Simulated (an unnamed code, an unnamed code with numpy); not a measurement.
# Na2S: the band gap under zero-point and thermal motion, part 5 of 5

Wanted: the zero-point renormalisation and temperature dependence of the gap of Na2S.

unnamed code; DFT PBEsol, scalar-relativistic, plane waves, PAW; PAW set soft_1.

So far, gap on the ground-state mesh (eV): step 2 (run at the given cell) 2.36; step 3 (smearing width 0.01 eV, other band count) 2.36; step 10 (k-mesh 9×9×9, occupations fixed, V/V0 0.985) 2.41.

The database entry behind the starting cell differs from later determinations by our own check (about 0.15 % long), so it need not match the best structure at ambient conditions.

**13. Another volume, V/V0 1.015**

A slightly different volume, for the modes' and the gap's change with it.

The cell differs from the one that the last finished run ended in (a 4.606 → 4.652 Å, b 4.606 → 4.652 Å, c 4.606 → 4.652 Å).

File input.yaml:

```yaml
crystal:
  lattice:
    - [0.0, 3.2897863377, 3.2897863377]
    - [3.2897863377, 0.0, 3.2897863377]
    - [3.2897863377, 3.2897863377, 0.0]
  atoms:
    - { symbol: Na, position: [0.25, 0.25, 0.25] }
    - { symbol: Na, position: [0.75, 0.75, 0.75] }
    - { symbol: S, position: [0.0, 0.0, 0.0] }
kpoints:
  mp_grid: { grid: [9, 9, 9] }
hamiltonian:
  xc: pbesol
  pseudopotentials: { kind: paw, paw: { folder: soft_1 }, xc_functional: pbe }
scf:
  occupations: { method: fixed }
output:
  forces: true
  stress: true
  eigenvalues: true
```

On the command line:

```
> dft run input.yaml --threads 4 --pin off --max-ram 10240MiB --backend cpu --events-out ev --progress --plain --runs-dir out
```

Numbers of over 12 decimals in the logs are rounded to 6 here.

Output:

```text
[...]
Crystal: 3 atoms, lattice volume = 71.209 Å³
Basis set: ecut = 420 eV, 1411 PW (Γ), exchange–correlation on 64×64×64 points (8 copies of the dense FFT grid, shifted against one another)
Bands: 16, of which v1, the nominal top of the filled ones, is band 12 counted from 1 (11 counted from 0)
Symmetry: 48 space group operations
[...]
k-points: 35 of 729
[...]
P = ⅓ Tr σ = -0.9763 GPa (-9.763 kbar)
--- Band table (eV; the first three rows and the last of 35) ---
  k-point 0: bands = [... 8 lower, -8.3162, 1.7840, 1.7840, 1.7840, 4.0989, 9.3672, 9.3672, 9.3672]
  k-point 1: bands = [... 8 lower, -8.2898, 1.4719, 1.7675, 1.7675, 4.4933, 9.1867, 9.4483, 9.4483]
  k-point 2: bands = [... 8 lower, -8.2215, 0.9088, 1.7268, 1.7268, 5.2632, 8.7816, 9.3709, 9.3709]
  k-point 34: bands = [... 8 lower, -8.0114, 0.6458, 0.8744, 1.2587, 6.4491, 8.5163, 8.6675, 9.4579]
[key lines of the parts left out:]
SCF converged after 8 iterations
Free energy (F): -3839.838596 eV
Fermi energy:    1.783988 eV
```

Run time: 0.83 s. Hardware: 4 threads of Arm Neoverse V1, shared host; peak memory 0.32 GiB; 2.7 s of CPU time.

Numbers from this step:

* free energy: -3839.8386 eV
* pressure: -0.9763 GPa
* energy per atom: -1279.9462 eV
* volume per atom: 23.74 Å³/atom
* gap on the ground-state mesh: 2.315 eV
* direct gap on the ground-state mesh: 2.315 eV

Between step 10 and this run (V/V0 1.015) the value for the gap on the ground-state mesh moves from 2.41 eV to 2.31 eV.

**14. Band edges at this volume, V/V0 1.015**

input.yaml, the sections that differ from step 13:

```yaml
scf:
  occupations: { method: gaussian, width: 0.01 }
  n_extra_bands: 9
output:
  eigenvalues: true
  eigenstates: { kpoints: [[0.0, 0.0, 0.0], [0.0, 0.0, 0.0]] }
checkpoint:
  read: start.run
  write: ck
  compress: false
  write_wavefunctions: false
  write_every: 100000
# crystal, kpoints, hamiltonian: as in step 13
```

Output:

```text
[...]
Crystal: 3 atoms, lattice volume = 71.209 Å³
Basis set: ecut = 420 eV, 1411 PW (Γ)
Bands: 21, of which v1, the nominal top of the filled ones, is band 12 counted from 1 (11 counted from 0)
Symmetry: 48 space group operations
[...]
k-points: 35 of 729
[...]
--- Band table (eV; the first three rows and the last of 35) ---
  k-point 0: bands = [... 8 lower, -8.3162, 1.7839, 1.7839, 1.7839, 4.0989, 9.3672, 9.3672, 9.3672, ... 5 higher]
  k-point 1: bands = [... 8 lower, -8.2898, 1.4719, 1.7674, 1.7674, 4.4933, 9.1867, 9.4482, 9.4482, ... 5 higher]
  k-point 2: bands = [... 8 lower, -8.2216, 0.9087, 1.7268, 1.7268, 5.2633, 8.7816, 9.3709, 9.3709, ... 5 higher]
  k-point 34: bands = [... 8 lower, -8.0115, 0.6458, 0.8743, 1.2586, 6.4491, 8.5163, 8.6676, 9.4580, ... 5 higher]
[key lines of the parts left out:]
SCF converged after 3 iterations
Free energy (F): -3839.838647 eV
Fermi energy:    2.941445 eV
```

It took 0.91 s on 4 threads; peak memory 0.32 GiB.

**15. Phonons, V/V0 1.015**

input.yaml, the sections that differ from step 14:

```yaml
scf:
  occupations: { method: fixed }
output:
  eigenvalues: true
phonons:
  method: dfpt
  qmesh: [3, 3, 3]
  temperatures: { t_max: 1000, t_step: 50 }
  qpath:
    path:
      - [[0.0, 0.0, 0.0], [0.5, 0.0, 0.5], [0.625, 0.25, 0.625]]
      - [[0.375, 0.375, 0.75], [0.0, 0.0, 0.0], [0.5, 0.5, 0.5], [0.5, 0.25, 0.75], [0.5, 0.0, 0.5]]
    npoints: 10
# crystal, kpoints, hamiltonian: as in step 14
# checkpoint: removed
```

Output:

```text
[...]
Crystal: 3 atoms, lattice volume = 71.209 Å³
Basis set: ecut = 420 eV, 1411 PW (Γ), exchange–correlation on 64×64×64 points (8 copies of the dense FFT grid, shifted against one another)
Bands: 16, of which v1, the nominal top of the filled ones, is band 12 counted from 1 (11 counted from 0)
Symmetry: 48 space group operations
k-points: 35 of 729
[...]
ω (cm⁻¹)  modes    IR ((D/Å)²/amu)
[...]
273.58      1             4.5832
  optical modes at Γ + LO–TO along q̂ = [0.0000, 0.0000, 1.0000]:
      ω (cm⁻¹)  modes    IR ((D/Å)²/amu)
        179.85      3             0.0000
        190.46      2             9.1665
        273.58      1             4.5832
--- Phonons (arbitrary-q DFPT): 4 irreducible q on the 3×3×3 mesh ---
[...]
interpolated dispersion: 63 rows × 9 modes
[...]
[key lines of the parts left out:]
SCF converged after 9 iterations
Free energy (F): -3839.838596 eV
Fermi energy:    1.783969 eV
```

It took 1.8 min on 4 threads; peak memory 1.2 GiB.

**16. Thermal expansion and the gap**

Mode Grüneisen parameters and the bulk modulus give the expansion, and the volume potential turns it into a shift of the gap.

This step: DFT PBEsol, scalar-relativistic, plane waves, PAW; PAW set soft_1 (unnamed code with numpy post-processing).

This step gave:

```
bulk modulus                            : 27 GPa
mean Grüneisen                          : 1.396
volume deformation potential of the gap : -3.147 eV
```

Modes matched by rank; isotropic. Lattice part, by row:

| T (K) | dV/V from the static cell (%) | volume expansion (1e-6/K) | gap shift (meV) |
| --- | --- | --- | --- |
| 0 | 1.123 | - | -35.4 |
| 100 | 1.354 | 56.8 | -42.6 |
| 200 | 2.071 | 80.5 | -65.2 |
| 300 | 2.911 | 86.5 | -91.6 |
| 400 | 3.789 | 88.7 | -119.2 |
| 600 | 5.582 | 90.3 | -175.7 |
| 800 | 7.395 | 90.9 | -232.8 |

**17. Results**

| Property | Result |
| --- | --- |
| gap shift at 0 K, 3×3×3 cells (81 atoms) | -91 meV ± 6 |
| gap shift at 300 K, 3×3×3 cells (81 atoms) | -190 meV ± 11 |
| gap shift at 600 K, 3×3×3 cells (81 atoms) | -330 meV ± 16 |
| shift by zero-point expansion | -35 meV |
| further shift by expansion from 0 to 300 K | -56 meV |

Zero-point motion shifts the gap of Na2S by about -91 meV in a supercell of 81 atoms. From 0 to 600 K the vibrations narrow the gap by 239 meV at fixed cell. The crystal is polar: long-wave LO modes that the supercell lacks would add about -182 meV at 0 K by a Fröhlich model. The method is adiabatic and samples the harmonic distribution with a few configurations. The expansion comes from force constants on a 3×3×3 mesh. Without spin–orbit coupling the valence top is threefold; the coupling would split off one band and change the heavy-hole masses. The PAW files were made for PBE, whichever functional acts on the valence electrons.

[Launcher and loader lines and one remark on files are left out of these logs.]

[Logs are printed without paths, hosts, clocks, repeated set-up lines and the standing remarks that a program may print on its own settings, such as how far it seeks lower states.]

[Hosts, paths, dates, database ids (printed as entryN), source tags and the programs' standing remarks are cut or masked in the printed files.]
